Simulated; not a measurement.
# Bands by layer and vacuum level of the (111) face of CsCl-type SrCd (slab Sr6Cd5)

How far below the vacuum do the levels of the (111) face of CsCl-type SrCd (slab Sr6Cd5) lie, and where along the normal do they sit?

Main program and level: unnamed code; DFT, PBEsol, plane-wave PAW, default files, scalar-relativistic, in the first sound run; inputs show where later runs differ.

**1. The structure**

It takes space group Pm-3m (No. 221, cubic). Conventional cell: a = 4.003 Å, b = 4.003 Å, c = 4.003 Å, α = 90.00°, β = 90.00°, γ = 90.00°. Nearest to Cd lie 8 Sr at 3.47 Å. Nearest to Sr lie 8 Cd at 3.47 Å. Farther neighbours are not listed.

**2. The crystal that the slab is cut from**

The crystal itself, as given and without relaxation, is the reference for what the surface changes.

input.yaml reads:

```yaml
crystal:
  lattice:
    - [4.003, 0.0, 0.0]
    - [0.0, 4.003, 0.0]
    - [0.0, 0.0, 4.003]
  atoms:
    - { symbol: Cd, position: [0.0, 0.0, 0.0] }
    - { symbol: Sr, position: [0.5, 0.5, 0.5] }
kpoints:
  mp_grid: { grid: [6, 6, 6] }
scf:
  occupations: { method: fermi_dirac, width: 0.05 }
  n_extra_bands: 4
hamiltonian:
  xc: pbesol
  pseudopotentials: { kind: paw }
output:
  forces: true
  stress: true
```

On the command line:

```console
> dft run input.yaml --threads 4 --pin off --max-ram 14336MiB --backend cpu --events-out ev --progress --plain --runs-dir out
```

Numbers of over 12 decimals in the logs are rounded to 6 here.

Log:

```text
scf.n_extra_bands = 4 over 15 filled bands (N_el = 30.0): the run solves 19 bands
Engine: dft, aarch64-unknown-linux-gnu
Pseudopotentials: kind: paw
Pseudopotential: Cd, paw, valence charge 20, recommended cutoff 420 eV (normal), Cd.paw
Pseudopotential: Sr, paw, valence charge 10, recommended cutoff 420 eV (normal), Sr.paw
Functional definition: PBEsol
  exchange = pbesol_x
  correlation = pbesol_c
Crystal: 2 atoms, lattice volume = 64.144 Å³
Basis set: ecut = 420 eV, 1237 PW (Γ), exchange–correlation on 54×54×54 points (8 copies of the dense FFT grid, shifted against one another)
Bands: 19, of which v1, the nominal top of the filled ones, is band 15 counted from 1 (14 counted from 0)
Symmetry: 48 space group operations
Space group: Pm-3m (ITA 221), of the structure as read, at distance tolerance 4.0e-5 Å
k-points: 20 of 216
Non-local potential: Cd, projectors of the file, l = 0: 3, l = 1: 2, l = 2: 2, l = 3: 1
Non-local potential: Sr, projectors of the file, l = 0: 3, l = 1: 2, l = 2: 2
PAW form: soft (Blöchl's): semilocal exchange-correlation on the pseudo side does not see the compensation charge
PAW frozen core: Cd, regenerated for the run's functional, and the local potential with it (the file was generated under x = pbe(κ = 0.804, μ = 0.219515), c = pbe(β = 0.066725))
PAW frozen core: Sr, regenerated for the run's functional, and the local potential with it (the file was generated under x = pbe(κ = 0.804, μ = 0.219515), c = pbe(β = 0.066725))
PAW one-centre angular grid: Cd, 590 points (default); XC on 64 Gauss nodes
PAW one-centre angular grid: Sr, 110 points (default); XC on 64 Gauss nodes
Initial density: superposition of atomic densities (neutral atoms: chi_scale 0, normalization atom), corrected by the library's trained network
Initial wavefunctions: pseudopotential atomic-orbital guess
Functional: x = pbesol(κ = 0.804, μ = 0.123457), c = pbesol(β = 0.046)
SCF iter   1: F=—  HF=-11676.918739 eV  |F-HF|=—  |Δ(HF+E_count)|=         —  Δρ=2.88e-3  dr2=4.18e-3  ethr=1.77e-3  ⟨swp⟩=6.3  Hψ=1992  notcnv=0
preconditioner: auto → Kerker (q_TF=auto, 2.404 Å⁻¹)  [metal: Δε(μ)=0.078 eV  Ē_g=12.418 eV  σ=0.050 eV  W_gap=0.37  n_scr=18 (ndim 8)  ℏωp=20.7 eV  f_vac=0.000  D(μ)=1.24/eV (n_scr^D=6)]
SCF iter   2: F=—  HF=-11676.919541 eV  |F-HF|=—  |Δ(HF+E_count)|=   8.02e-4  Δρ=9.65e-4  dr2=4.88e-4  ethr=1.39e-5  ⟨swp⟩=3.0  Hψ=918  notcnv=0
SCF iter   3: F=—  HF=-11676.919453 eV  |F-HF|=—  |Δ(HF+E_count)|=   8.75e-5  Δρ=3.47e-4  dr2=4.75e-5  ethr=1.63e-6  ⟨swp⟩=2.0  Hψ=503  notcnv=0
SCF iter   4: F=—  HF=-11676.919445 eV  |F-HF|=—  |Δ(HF+E_count)|=   7.87e-6  Δρ=5.13e-5  dr2=2.53e-6  ethr=1.58e-7  ⟨swp⟩=2.0  Hψ=648  notcnv=0
SCF iter   5: F=—  HF=-11676.919445 eV  |F-HF|=—  |Δ(HF+E_count)|=   1.85e-7  Δρ=2.38e-5  dr2=3.73e-7  ethr=8.44e-9  ⟨swp⟩=2.0  Hψ=537  notcnv=0
SCF iter   6: F=-11676.919445 eV  HF=-11676.919445 eV  |F-HF|=4.27e-8  |Δ(HF+E_count)|=   7.72e-8  Δρ=6.44e-6  dr2=5.67e-8  ethr=3.33e-10  ⟨swp⟩=4.5  Hψ=1304  notcnv=0
SCF 1 converged in 6 iterations: F = -11676.919445 eV  dr2 = 5.67e-8
  greatest PAW one-centre occupation: 1.000 electrons in one spin orbital (limit 2), on the Cd atom at site 0 (counted from 0), in its partial waves of l = 0
SCF converged after 6 iterations
Free energy (F): -11676.919445 eV
Harris-Foulkes:  -11676.919445 eV  (|F-HF|=4.27e-8)
Internal energy: -11676.908798 eV  (E = F + TS)
E sigma→0 (E₀):  -11676.914121 eV
Entropy (-TS):   -0.010647 eV (-5.324 meV/atom)
Fermi energy:    9.026728 eV
--- Per-component energies (eV) ---
  E_band       = -585.379459
  E_kinetic    = 749.000961
  E_local      = -4453.466417  (includes V_loc(G=0)·N_el)
  E_nonlocal   = 237.975821
  E_hartree    = 1920.891588
  E_xc         = -346.629076
  E_vxc        = -381.911055  (∫ρ·V_xc dr)
  E_paw        = -6656.619850  (= ΣΔE_a)
  E_vpaw       = -578.773964  (= ΣTr[D̂ρ^β])
  E_aug_tail   = 0.000011  (compensation charges beyond the density's cutoff)
  E_ewald      = -3128.538143
  E_core_change = 0.476307  (= ΣΔE_core)
  E_smearing   = -0.010647  (= −TS)
  E_closure    = 0.000000  (closes the sum)
  Σ components = -11676.919445   (vs F -11676.919445, Δ=0.00e0)
--- Forces (eV/Å), atoms counted from 1 ---
  atom   1  Cd     0.00000000    -0.00000000     0.00000000
  atom   2  Sr    -0.00000000     0.00000000    -0.00000000
  max |Σ_I F_I| component: 1.58e-30 eV/Å
--- Stress (GPa, compression-positive) ---
       -0.559643       0.000000       0.000000
        0.000000      -0.559643       0.000000
        0.000000       0.000000      -0.559643
  P = ⅓ Tr σ = -0.5596 GPa (-5.596 kbar)
```

Wall time 0.59 s (4 threads of Arm Neoverse V1, shared host); peak memory 0.32 GiB.

The column dr2 measures how far the density is from self-consistency, as an energy; F and HF (Harris–Foulkes) agree once it is small.

This step gave:

```
free energy             : -11676.9194 eV
energy at zero smearing : -11676.9141 eV
smearing term TS        : 0.01065 eV
Fermi energy            : 9.027 eV
symmetry operations     : 48
pressure                : -0.5596 GPa
```

The run ends at a pressure of -0.56 GPa.

**3. Relaxing the atoms**

System of this step: Sr6Cd5. The cell holds 11 atoms: 6 Sr and 5 Cd. Its edges and angles: a = 5.661 Å, b = 5.661 Å, c = 24.556 Å, α = 90.0°, β = 90.0°, γ = 60.0°. It derives from SrCd. How the cell was made: not stoichiometric; both faces alike. Regions: L1, 1 atom (1 Sr); L2, 1 atom (1 Cd); L3, 1 atom (1 Sr); mid, 3 atoms (2 Sr and 1 Cd); rest, 5 atoms (3 Cd and 2 Sr). Vacuum lies along c.

Levels and vacuum steps follow bond lengths, so the atoms are relaxed first. 3 atoms are held to stand for the bulk.

input.yaml reads:

```yaml
crystal:
  lattice:
    - [5.6610968902, 0.0, 0.0]
    - [2.8305484451, 4.9026537202, 0.0]
    - [0.0, 0.0, 24.5556656378]
  atoms:
    - { symbol: Sr, position: [0.333333333, 0.333333333, 0.735295304] }
    - { symbol: Cd, position: [0.666666667, 0.666666667, 0.688236243] }
    - { symbol: Sr, position: [0.0, 0.0, 0.641177183] }
    - { symbol: Cd, position: [0.333333333, 0.333333333, 0.594118122] }
    - { symbol: Sr, position: [0.666666667, 0.666666667, 0.547059061] }
    - { symbol: Cd, position: [0.0, 0.0, 0.5] }
    - { symbol: Sr, position: [0.333333333, 0.333333333, 0.452940939] }
    - { symbol: Cd, position: [0.666666667, 0.666666667, 0.405881878] }
    - { symbol: Sr, position: [0.0, 0.0, 0.358822817] }
    - { symbol: Cd, position: [0.333333333, 0.333333333, 0.311763757] }
    - { symbol: Sr, position: [0.666666667, 0.666666667, 0.264704696] }
kpoints:
  mp_grid: { grid: [6, 6, 1] }
scf:
  occupations: { method: fermi_dirac, width: 0.05 }
  n_extra_bands: 10
hamiltonian:
  xc: pbesol
  pseudopotentials: { kind: paw }
output:
  forces: true
  write_potential: true
  volumetric_format: []
relax:
  f_tol: 0.03
  max_steps: 45
  constraints: [{ sites: [4, 5, 6] }]
```

Log:

```text
[...]
Crystal: 11 atoms, lattice volume = 681.528 Å³
Basis set: ecut = 420 eV, 13355 PW (Γ), exchange–correlation on 80×80×360 points (8 copies of the dense FFT grid, shifted against one another)
Bands: 90, of which v1, the nominal top of the filled ones, is band 80 counted from 1 (79 counted from 0)
Symmetry: 12 space group operations
[...]
k-points: 7 of 36
[...]
SCF iter   1: F=—  HF=-61875.231034 eV  |F-HF|=—  |Δ(HF+E_count)|=         —  Δρ=2.01e-3  dr2=2.56e-2  ethr=1.77e-3  ⟨swp⟩=12.1  Hψ=3199  notcnv=0
[...]
SCF iter   6: F=-61875.244931 eV  HF=-61875.244933 eV  |F-HF|=1.53e-6  |Δ(HF+E_count)|=   5.71e-7  Δρ=1.69e-5  dr2=2.39e-6  ethr=6.82e-9  ⟨swp⟩=11.0  Hψ=5525  notcnv=0
SCF 1 converged in 6 iterations: F = -61875.244931 eV  dr2 = 2.39e-6
[...]
relax step   1: F+E_penalty+E_count = -61875.24493134 eV  Δ(F+E_penalty+E_count) = +0.000e0 eV  max|allowed force component| = 9.773e-2 eV/Å  Δτ_max = 0.0000 Å  (6 SCF iters, dr2 threshold 2.25e-5 eV, accepted)
[...]
iter 1 solved again at ethr=3.12e-5 eV; its pass at ethr=3.10e-3 eV (dr2=4.98e-2 eV) is discarded
[...]
SCF iter   7: F=-61875.257219 eV  HF=-61875.257220 eV  |F-HF|=2.01e-8  |Δ(HF+E_count)|=   7.49e-8  Δρ=1.62e-6  dr2=2.32e-8  ethr=6.25e-11  ⟨swp⟩=11.3  Hψ=4788  notcnv=0
SCF 2 converged in 7 iterations: F = -61875.257219 eV  dr2 = 2.32e-8
relax step   2: F+E_penalty+E_count = -61875.25721949 eV  Δ(F+E_penalty+E_count) = -1.229e-2 eV  max|allowed force component| = 6.953e-2 eV/Å  Δτ_max = 0.0466 Å  (7 SCF iters, accepted)
SCF iter   1: F=—  HF=-61875.262941 eV  |F-HF|=—  |Δ(HF+E_count)|=         —  Δρ=5.65e-4  dr2=9.34e-3  ethr=1.76e-4  ⟨swp⟩=5.0  Hψ=1216  notcnv=0  defer=1
[...]
SCF iter   7: F=-61875.262192 eV  HF=-61875.262192 eV  |F-HF|=5.11e-8  |Δ(HF+E_count)|=   2.84e-9  Δρ=2.62e-6  dr2=6.38e-8  ethr=6.25e-11  ⟨swp⟩=11.3  Hψ=4853  notcnv=0
SCF 3 converged in 7 iterations: F = -61875.262192 eV  dr2 = 6.38e-8
[...]
relax step   3: F+E_penalty+E_count = -61875.26219158 eV  Δ(F+E_penalty+E_count) = -4.972e-3 eV  max|allowed force component| = 7.291e-3 eV/Å  Δτ_max = 0.0427 Å  (7 SCF iters, accepted)
NSCF: frozen V_eff on 7 k-points
the band table was solved once a step of the walk had ended and its energy, with any forces and stress, was formed, with the checks that follow a solve (2874 applications of the Hamiltonian). They found nothing against the state; the energy, forces and stress were not computed again (output.eigenvalues in the input reference)
WARN: The output density's exchange-correlation potential varies sharply where the density is thin. Do not read a vacuum level from v_tot or v_xc, or from such a field of the output density. On a cell that repeats whose density bears no net charge and no dipole along the vacuum's axis use v_es (v_loc + v_h of the components); under efield.dipole_correction with no amplitude use v_es + v_field, which holds any externa [...]
SCF converged after 7 iterations
Free energy (F): -61875.262192 eV
[...]
Internal energy: -61875.193220 eV  (E = F + TS)
E sigma→0 (E₀):  -61875.227706 eV
Entropy (-TS):   -0.068971 eV (-6.270 meV/atom)
Fermi energy:    3.591808 eV
[...]
--- Forces (eV/Å), atoms counted from 1 ---
  atom   1  Sr    -0.00000000     0.00000000     0.00729100
  atom   2  Cd     0.00000000    -0.00000000    -0.00391326
  atom   3  Sr     0.00000000     0.00000000     0.00613383
  atom   4  Cd     0.00000000    -0.00000000     0.00505075
  atom   5  Sr     0.00000000    -0.00000000    -0.09131299
  atom   6  Cd     0.00000000     0.00000000     0.00000000
  atom   7  Sr    -0.00000000     0.00000000     0.09131299
  atom   8  Cd     0.00000000     0.00000000    -0.00505075
  atom   9  Sr     0.00000000    -0.00000000    -0.00613383
  atom  10  Cd    -0.00000000     0.00000000     0.00391326
  atom  11  Sr    -0.00000000    -0.00000000    -0.00729100
  max |Σ_I F_I| component: 9.25e-17 eV/Å
--- Band table (eV; the first three rows and the last of 7) ---
  k-point 0: bands = [... 76 lower, 2.9614, 3.3646, 3.3646, 3.6536, 4.0230, 4.0230, 4.1042, 4.6347, ... 6 higher]
  k-point 1: bands = [... 76 lower, 3.0698, 3.0883, 3.2990, 3.4573, 3.8667, 4.0478, 4.3309, 4.5459, ... 6 higher]
  k-point 2: bands = [... 76 lower, 3.1374, 3.3419, 3.3933, 3.4578, 3.6477, 3.8783, 4.0925, 4.5068, ... 6 higher]
  k-point 6: bands = [... 76 lower, 2.2801, 2.5463, 3.1403, 3.1403, 4.0535, 4.2256, 4.2256, 4.4091, ... 6 higher]
--- Relaxed structure (3 steps of the walk, 3 accepted, 0 SCFs on fresh bases) ---
  F+E_penalty+E_count = -61875.26219158 eV   max|allowed force component| = 7.291e-3 eV/Å
  atoms:
    - { symbol: Sr, position: [0.333333, 0.333333, 0.733306] }
    - { symbol: Cd, position: [0.666667, 0.666667, 0.684601] }
    - { symbol: Sr, position: [0, 0, 0.638887] }
    - { symbol: Cd, position: [0.333333, 0.333333, 0.595526] }
    - { symbol: Sr, position: [0.666667, 0.666667, 0.547059061] }
    - { symbol: Cd, position: [0.0, 0.0, 0.5] }
    - { symbol: Sr, position: [0.333333, 0.333333, 0.452940939] }
    - { symbol: Cd, position: [0.666667, 0.666667, 0.404474] }
    - { symbol: Sr, position: [0, 0, 0.361113] }
    - { symbol: Cd, position: [0.333333, 0.333333, 0.315399] }
    - { symbol: Sr, position: [0.666667, 0.666667, 0.266694] }
```

Elapsed: 21 s, on 4 threads; peak memory 1.6 GiB; 82 s of CPU time.

The steps of the relaxation:

```
step  energy less that of the first step (eV)  largest force component (eV/Å)
   1                                   0.0000                          0.0977
   2                                  -0.0123                          0.0695
   3                                  -0.0173                          0.0073
```

The run keeps the 12 symmetry operations that it works with, so distortions that break them were not tested.

The atoms that moved most (Å):

```
atom     dx     dy      dz  length
 Cd2  0.000  0.000  -0.089   0.089
Cd10  0.000  0.000   0.089   0.089
 Sr9  0.000  0.000   0.056   0.056
 Sr3  0.000  0.000  -0.056   0.056
 Sr1  0.000  0.000  -0.049   0.049
Sr11  0.000  0.000   0.049   0.049
 Cd8  0.000  0.000  -0.035   0.035
 Cd4  0.000  0.000   0.035   0.035
```

Numbers from this step:

| Quantity | Value |
| --- | --- |
| free energy | -61875.2622 eV |
| energy at zero smearing | -61875.2277 eV |
| smearing term TS | 0.06897 eV |
| Fermi energy | 3.592 eV |
| symmetry operations | 12 |
| work function, upper face | 2.503 eV |
| work function, lower face | 2.503 eV |

The relaxation ends 1.6 meV an atom lower, with a largest force component of 0.0073 eV/Å on the free atoms.

**4. Layer-resolved bands, DOS and potential**

This is the main run. States are solved along the surface zone's path and weighed by where they lie along the normal, since photoemission sees the top layers.

input.yaml reads:

```yaml
crystal:
  lattice:
    - [5.6610968902, 0.0, 0.0]
    - [2.8305484451, 4.9026537202, 0.0]
    - [0.0, 0.0, 24.5556656378]
  atoms:
    - { symbol: Sr, position: [0.3333333333, 0.3333333333, 0.7333059747] }
    - { symbol: Cd, position: [0.6666666667, 0.6666666667, 0.684600633] }
    - { symbol: Sr, position: [0.0, 0.0, 0.6388874944] }
    - { symbol: Cd, position: [0.3333333333, 0.3333333333, 0.5955255833] }
    - { symbol: Sr, position: [0.6666666667, 0.6666666667, 0.547059061] }
    - { symbol: Cd, position: [0.0, 0.0, 0.5] }
    - { symbol: Sr, position: [0.3333333333, 0.3333333333, 0.452940939] }
    - { symbol: Cd, position: [0.6666666667, 0.6666666667, 0.4044744167] }
    - { symbol: Sr, position: [0.0, 0.0, 0.3611125056] }
    - { symbol: Cd, position: [0.3333333333, 0.3333333333, 0.315399367] }
    - { symbol: Sr, position: [0.6666666667, 0.6666666667, 0.2666940253] }
kpoints:
  mp_grid: { grid: [12, 12, 1] }
scf:
  occupations: { method: fermi_dirac, width: 0.05 }
  n_extra_bands: 22
hamiltonian:
  xc: pbesol
  pseudopotentials: { kind: paw }
output:
  forces: true
  write_potential: true
  volumetric_format: []
  dos:
    projected: true
    de: 0.05
    e_range: [-30, 12]
    method: { smearing: { sigma: 0.15, scheme: gaussian } }
  eigenstates:
    kpoints:
      - [-0.33333333, 0.33333333, 0.0]
      - [-0.375, 0.3125, 0.0]
      - [-0.41666667, 0.29166667, 0.0]
      - [-0.45833333, 0.27083333, 0.0]
      - [0.5, 0.25, 0.0]
      - [0.45833333, 0.22916667, 0.0]
      # [... 30 more points ...]
      - [-0.375, 0.25, 0.0]
      - [-0.35416667, 0.29166667, 0.0]
    e_range: [-8.0, 4.0]
    unfold:
      supercell_matrix: [[1, 0, 0], [0, 1, 0], [0, 0, 1]]
      layers:
        axis: 3
        edges: [0.103798, 0.382793, 0.3839, 0.6161, 0.617206, 0.896201]
```

Log:

```text
[...]
Crystal: 11 atoms, lattice volume = 681.528 Å³
Basis set: ecut = 420 eV, 13355 PW (Γ), exchange–correlation on 80×80×360 points (8 copies of the dense FFT grid, shifted against one another)
Bands: 102, of which v1, the nominal top of the filled ones, is band 80 counted from 1 (79 counted from 0)
Symmetry: 12 space group operations
[...]
k-points: 19 of 144
[...]
SCF iter   1: F=—  HF=-61875.243464 eV  |F-HF|=—  |Δ(HF+E_count)|=         —  Δρ=2.08e-3  dr2=3.58e-2  ethr=1.77e-3  ⟨swp⟩=10.8  Hψ=9882  notcnv=0  defer=47
[...]
SCF iter   9: F=-61875.253958 eV  HF=-61875.253958 eV  |F-HF|=1.02e-8  |Δ(HF+E_count)|=   1.43e-8  Δρ=1.13e-6  dr2=1.55e-8  ethr=6.25e-11  ⟨swp⟩=19.2  Hψ=15573  notcnv=0
SCF 1 converged in 9 iterations: F = -61875.253958 eV  dr2 = 1.55e-8
[...]
SCF converged after 9 iterations
Free energy (F): -61875.253958 eV
[...]
Internal energy: -61875.177156 eV  (E = F + TS)
E sigma→0 (E₀):  -61875.215557 eV
Entropy (-TS):   -0.076802 eV (-6.982 meV/atom)
Fermi energy:    3.612772 eV
[...]
--- Forces (eV/Å), atoms counted from 1 ---
  atom   1  Sr     0.00000000     0.00000000     0.00024942
  atom   2  Cd     0.00000000     0.00000000     0.00529729
  atom   3  Sr     0.00000000     0.00000000     0.00799201
  atom   4  Cd     0.00000000    -0.00000000    -0.00277119
  atom   5  Sr     0.00000000    -0.00000000    -0.09354354
  atom   6  Cd     0.00000000     0.00000000     0.00000000
  atom   7  Sr     0.00000000     0.00000000     0.09354354
  atom   8  Cd     0.00000000     0.00000000     0.00277119
  atom   9  Sr    -0.00000000    -0.00000000    -0.00799201
  atom  10  Cd     0.00000000     0.00000000    -0.00529729
  atom  11  Sr     0.00000000    -0.00000000    -0.00024942
  max |Σ_I F_I| component: 8.10e-18 eV/Å
--- Band table (eV; the first three rows and the last of 19) ---
  k-point 0: bands = [... 76 lower, 2.9594, 3.3649, 3.3649, 3.6556, 4.0214, 4.0214, 4.1040, 4.6339, ... 18 higher]
  k-point 1: bands = [... 76 lower, 2.9922, 3.1959, 3.3893, 3.6682, 3.9738, 4.0281, 4.2581, 4.3754, ... 18 higher]
  k-point 2: bands = [... 76 lower, 3.0673, 3.0863, 3.2961, 3.4576, 3.8662, 4.0459, 4.3327, 4.5476, ... 18 higher]
  k-point 18: bands = [... 76 lower, 2.2776, 2.5463, 3.1410, 3.1410, 4.0529, 4.2264, 4.2264, 4.4125, ... 18 higher]
```

Wall time 77 s (4 threads); peak memory 2.6 GiB.

This step gave:

```yaml
free_energy: -61875.2540 eV
energy_at_zero_smearing: -61875.2156 eV
smearing_term_ts: 0.07680 eV
fermi_energy: 3.613 eV
zero_of_energy: Fermi level
share_of_occupied_states_in_no_projected_shell: 0.0552 of the occupied states in the window
dos_at_the_fermi_level: 9.233 states/eV/cell
work_function_upper_face: 2.481 eV
work_function_lower_face: 2.481 eV
```

A(k,E), total over k along the path and E. Zero: Fermi level.

Values in eV⁻¹, 12 rows by 16 columns, each cell a mean:
```
9.3 8.7 9.2 9.9 8.3 6.2 5.5 5.7 7.0 8.4 8.4 8.4 8.8 8.9 9.0 9.3
6.7 7.3 7.0 5.5 4.9 6.2 6.7 6.5 5.5 4.9 6.2 7.2 7.1 7.5 7.4 6.6
5.5 4.5 3.5 4.1 5.3 5.8 5.7 5.8 5.9 5.2 4.2 4.0 4.5 4.6 5.1 5.6
2.2 2.6 4.2 4.4 4.6 4.3 4.4 4.4 4.3 5.1 5.7 6.0 5.8 4.6 2.7 2.2
3.5 3.7 3.5 3.5 3.1 3.0 2.8 2.9 3.0 2.6 1.8 1.4 1.3 2.1 3.4 3.5
1.5 1.5 0.8 0.4 0.6 1.1 1.1 1.1 1.0 0.5 1.0 1.2 1.2 1.2 1.3 1.4
0.5 1.0 1.9 2.0 1.7 1.2 1.1 1.1 1.3 2.0 1.9 1.3 1.1 1.0 0.7 0.5
4.8 3.8 2.0 1.3 1.1 1.0 0.9 0.9 1.1 1.2 1.5 2.9 4.0 4.2 4.6 4.8
0.2 0.7 1.5 1.7 1.2 1.1 1.0 1.0 1.1 1.3 1.8 1.2 0.5 0.3 0.2 0.2
0.1 0.1 0.1 0.5 1.0 1.2 1.5 1.4 1.1 0.9 0.2 0.1 0.1 0.1 0.1 0.1
0.0 0.0 0.0 0.0 0.1 0.1 0.1 0.1 0.1 0.0 0.0 0.0 0.0 0.0 0.0 0.0
0.0 0.0 0.0 0.0 0.0 0.0 0.0 0.0 0.0 0.0 0.0 0.0 0.0 0.0 0.0 0.0
```
Columns: k along the path (Å⁻¹) from 0 to 1.75; rows upwards: E (eV) from -7.7 to 2.97.

A(k,E), top over k along the path and E. Zero: Fermi level.

Ten even steps from '0' (0.01 eV⁻¹) to '9' (3.51 eV⁻¹), each cell a mean:
```
888778776676667766667888899988
877778875322222246787789877778
778864222333333323357776799977
334567877688998766655555432333
654333346643334565333333334556
334332221245554332333445554433
111223443334443334555555433211
223333334444334443221110122222
332222332110000123222111112333
222110000000000000011000000112
000000000111111100000111110000
000000010000000001100000000000
011222111111111111112111111110
543211110000000000111233333455
001111001111111110001112111100
000011111000000001111000000000
000000001111111110000000000000
000000000000000000000000000000
000000000000000000000000000000
000000000000000000000000000000
000000000000000000000000000000
000000000000000000000000000000
```
Columns: k along the path (Å⁻¹) from 0 to 1.75; rows upwards: E (eV) from -7.7 to 2.97.

[end of part 1 of 3]

[Logs are printed without paths, hosts, clocks, repeated set-up lines and the standing remarks that a program may print on its own settings, such as how far it seeks lower states.]

[Hosts, paths, dates, database ids (printed as entryN), source tags and the programs' standing remarks are cut or masked in the printed files.]

[Maps of the electrostatic potential energy from the program leave out the sawtooth potential of an applied field or a dipole correction, so their vacuum need not be flat; work functions include it.]
